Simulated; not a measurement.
# NiH2SO (model structure): what the settings do to the optical spectrum

Settings are changed, step by step, from a base run on NiH2SO (model structure). The cell was made here by substitution or stacking, whether or not such a phase is known.

Program: an electronic-structure code. Level of theory: DFT, PBE, plane-wave PAW, default files, scalar-relativistic, independent-particle optical response without local fields. Results are calculated unless marked as measured.

This is a report of a sequence of runs, with most program output left out.

## 1. The starting structure

The cell holds 5 atoms: 1 Ni, 1 S, 1 O and 2 H. Cell: a = 3.501 Å, b = 3.501 Å, c = 32.675 Å, α = 90.0°, β = 90.0°, γ = 60.0°. The O of the upper face replaced by S in a single layer of NiH2O2. Vacuum lies along c. The height across the vacuum is the one that the program set for its solve, not the one typed.

## 2. Relaxation

Spectra hang on bond lengths, so the cell is first brought to its minimum.

This step: DFT, PBE, plane-wave PAW, default files, scalar-relativistic, relaxation.

File input.yaml:

```yaml
crystal:
  lattice:
    - [3.50064338, 0.0, 0.0]
    - [1.74955459, 3.03208885, 0.0]
    - [0.0, 0.0, 19.99636935]
  atoms:
    - { symbol: Ni, position: [0.3358932, 0.3325662, 0.5], spin: 1.0 }
    - { symbol: S, position: [0.0, 0.0, 0.55703919] }
    - { symbol: O, position: [0.6684594, 0.6684594, 0.44296081] }
    - { symbol: H, position: [0.98215451, 0.01435151, 0.61095709] }
    - { symbol: H, position: [0.65410789, 0.68630489, 0.38904291] }
  periodic: [true, true, false]
magnetization:
  spin_polarized: true
kpoints:
  mp_grid: { grid: [9, 9, 1] }
scf:
  occupations: { method: fermi_dirac, width: 0.05 }
hamiltonian:
  xc: pbe
  pseudopotentials: { kind: paw }
output:
  forces: true
  stress: true
relax:
  f_tol: 0.02
  max_steps: 50
  cell: {}
```

Started as:

```
> dft run input.yaml --threads 4 --pin off --max-ram 8192MiB --backend cpu --events-out ev --progress --plain --runs-dir out
```

Run time: 56 s. Hardware: 4 threads of Intel Xeon 6975P-C (Granite Rapids), shared host; peak memory 1.2 GiB.

With the open boundary the program solves in a cell lengthened to 32.7 Å along the normal; volumes below are of that cell.

Relaxation path:

```csv
step,energy less that of the first step (eV),largest force component (eV/Å),volume (Å³)
1,0.0000,14.8872,346.82
2,-1.5016,4.9253,352.79
3,-1.8188,1.6994,343.56
4,-1.8698,0.1654,342.80
5,-1.8718,0.0496,340.74
6,-1.8720,0.0042,340.55
7*,-1.8699,0.0044,340.55
```

Relaxation steps marked * repeat the geometry before them on a plane-wave basis chosen anew for their cell, so energy and pressure can jump there.

```csv
cell as run,before,after,change
a (Å),3.501,3.470,-0.9 %
b (Å),3.501,3.469,-0.9 %
γ (°),60.01,59.99,-0.0 %
```

The atoms that moved most (Å, along periodic axes as changes of fractional coordinates times the final cell, across vacuum about the mean position):

```csv
atom,dx,dy,dz,length
S2,-0.006,0.021,-0.157,0.158
H5,0.004,-0.037,0.128,0.134
H4,0.032,-0.023,0.122,0.129
Ni1,-0.014,0.023,-0.116,0.119
O3,-0.015,0.016,0.021,0.031
```

The relaxation ends with a largest force component of 0.0044 eV/Å.

## 3. Spectrum

The spectrum is a sum over vertical transitions between filled and empty bands at the fixed density, so many empty bands are needed.

This step: DFT, PBE, plane-wave PAW, default files, scalar-relativistic, independent-particle optical response without local fields.

File input.yaml:

```yaml
crystal:
  lattice:
    - [3.4698605386, 0.0003723126, 0.0]
    - [1.734492394, 3.0038888111, 0.0]
    - [0.0, 0.0, 32.6749558146]
  atoms:
    - { symbol: Ni, position: [0.3281245544, 0.3401955607, 0.3024496435], spin: 1.0 }
    - { symbol: S, position: [-0.0052226343, 0.0069310088, 0.3361001234] }
    - { symbol: O, position: [0.6613498362, 0.6738541413, 0.2717401129] }
    - { symbol: H, position: [0.9951359068, 0.006606193, 0.3776396862] }
    - { symbol: H, position: [0.6612273369, 0.6740950962, 0.2420166001] }
  periodic: [true, true, false]
magnetization:
  spin_polarized: true
kpoints:
  mp_grid: { grid: [9, 9, 1] }
scf:
  occupations: { method: gaussian, width: 0.02 }
hamiltonian:
  xc: pbe
  pseudopotentials: { kind: paw }
output:
  optics:
    e_range: [0, 10]
    de: 0.05
    sigma: 0.1
    nscf_kmesh: { grid: [12, 12, 1] }
    bands: { spectra_wanted_up_to: 10 }
```

Elapsed: 85 s, on 4 threads; peak memory 3.3 GiB; 5.5 min of CPU time.

This step gave:

| Item | Value |
| --- | --- |
| magnetization | 2.000 μB |
| absolute magnetization | 2.060 μB |
| site moments | 1.416, 0.07284, 0.06246, 0.004537, 0.001218 μB |
| static polarisability along x | 2.283 Å |
| onset (0.5 % absorbance, or the direct gap if higher) | 1.582 eV |
| strongest absorbance peak | 8.436 eV |
| peak absorbance | 10.41 % |
| least direct gap on the mesh | 1.074 eV |
| bands summed | 55 |
| spectra valid up to | 14.76 eV |
| program's estimate of the k-sum error in Im epsilon | 0.09 % |
| electrons in the f-sum | 11.21 |

The absorbance of the free sheet has structure finer than the step of the table below, so its rows give means over 0.5 eV, whole bins alone (the curve runs from 0 to 10 eV). Peaks (eV: height): E ∥ x 1.75: 2.51, 3.60: 7.58, 3.90: 7.33, 6.10: 5.71, 8.45: 10.4, 9.30: 9.64; E ∥ y 1.75: 2.49, 3.60: 7.51, 3.90: 7.34, 6.10: 5.71, 8.45: 10.4, 9.30: 9.65.

Table of absorbance of the free sheet by photon energy; means over each step:

```csv
photon energy (eV),E ∥ x (%),E ∥ y (%)
0.5,0,0
1.0,0.0129,0.0129
1.5,0.599,0.595
2.0,1.74,1.74
2.5,1.86,1.86
3.0,2.23,2.23
3.5,5.15,5.12
4.0,6.23,6.25
4.5,5.24,5.24
5.0,4.42,4.42
5.5,3.93,3.93
6.0,4.64,4.65
6.5,4.97,4.97
7.0,4.37,4.36
7.5,5.61,5.61
8.0,8.14,8.14
8.5,9.88,9.88
9.0,8.69,8.69
9.5,8.98,8.99
```

## 4. Line width, 0.3 eV

Only the lines' width or shape changes, not the transitions.

input.yaml: that of step 3 with these lines changed.

```diff
@@ -25,3 +25,3 @@
     de: 0.05
-    sigma: 0.1
+    sigma: 0.3
     nscf_kmesh: { grid: [12, 12, 1] }
```

Run time: 86 s. Hardware: 4 threads; peak memory 3.2 GiB.

Read-outs, printed or worked out from the files:

```
static polarisability along x                         : 2.291 Å
onset (0.5 % absorbance, or the direct gap if higher) : 1.478 eV
strongest absorbance peak                             : 8.442 eV
peak absorbance                                       : 9.768 %
bands summed                                          : 58
spectra valid up to                                   : 14.88 eV
program's estimate of the k-sum error in Im epsilon   : 0.75 %
electrons in the f-sum                                : 11.43
```

The static polarisability goes from 2.28 to 2.29 Å, the least direct gap stays at 1.07 eV, the onset goes from 1.58 to 1.48 eV and the strongest peak stays at 8.44 eV, at about the same cost.

## 5. Settings drawn wide

A run with unusual but legal settings.

input.yaml: that of step 4 with these lines changed.

```diff
@@ -6,3 +6,3 @@
   atoms:
-    - { symbol: Ni, position: [0.3281245544, 0.3401955607, 0.3024496435], spin: 1.0 }
+    - { symbol: Ni, position: [0.3281245544, 0.3401955607, 0.3024496435], spin: 1.0, spin_axis: [0, 0, 1] }
     - { symbol: S, position: [-0.0052226343, 0.0069310088, 0.3361001234] }
@@ -13,3 +13,4 @@
 magnetization:
-  spin_polarized: true
+  noncollinear: true
+  spin_orbit: true
 kpoints:
@@ -20,3 +21,3 @@
   xc: pbe
-  pseudopotentials: { kind: paw }
+  pseudopotentials: { kind: paw_fr }
 output:
@@ -25,3 +26,3 @@
     de: 0.05
-    sigma: 0.3
+    sigma: 0.1
     nscf_kmesh: { grid: [12, 12, 1] }
```

Wall time 7.5 min (4 threads); peak memory 5.8 GiB.

The run was cut off at the time limit after its SCF cycle had converged; no result of it is taken.

## 6. What came out

```yaml
static_polarisability_along_x: 2.28 Å
onset_0p5_absorbance_or_the_direct_gap_if_higher: 1.58 eV
strongest_absorbance_peak: 8.44 eV
peak_absorbance: 10.4 %
```

**Reading.** The static polarisability changes by under 1 % in “line width, 0.3 eV”. The absorbance passes 0.5 % only at 1.58 eV, 0.51 eV above the least direct gap: the lowest transitions are weak or forbidden for this polarisation, or few states take part. Excitons and phonon-assisted transitions are missing, and so are local fields; PBE gaps are as a rule too small, which pulls the onset down and the polarisability up. In the base run ε includes the program's bounded estimate of what the bands above those summed add. The magnetic state comes from one start and need not be the lowest. In the base run the cell is 32.7 Å high, and the in-plane polarisability is (ε − 1) times that height over 4π; a run in another cell uses its own height. Besides steps told in other documents, this task had 1 step that ran out of time; those not told in a step above aren't shown.

[Logs are printed without paths, hosts, clocks, repeated set-up lines and the standing remarks that a program may print on its own settings, such as how far it seeks lower states.]

[Hosts, paths, dates, database ids (printed as entryN), source tags and the programs' standing remarks are cut or masked in the printed files.]
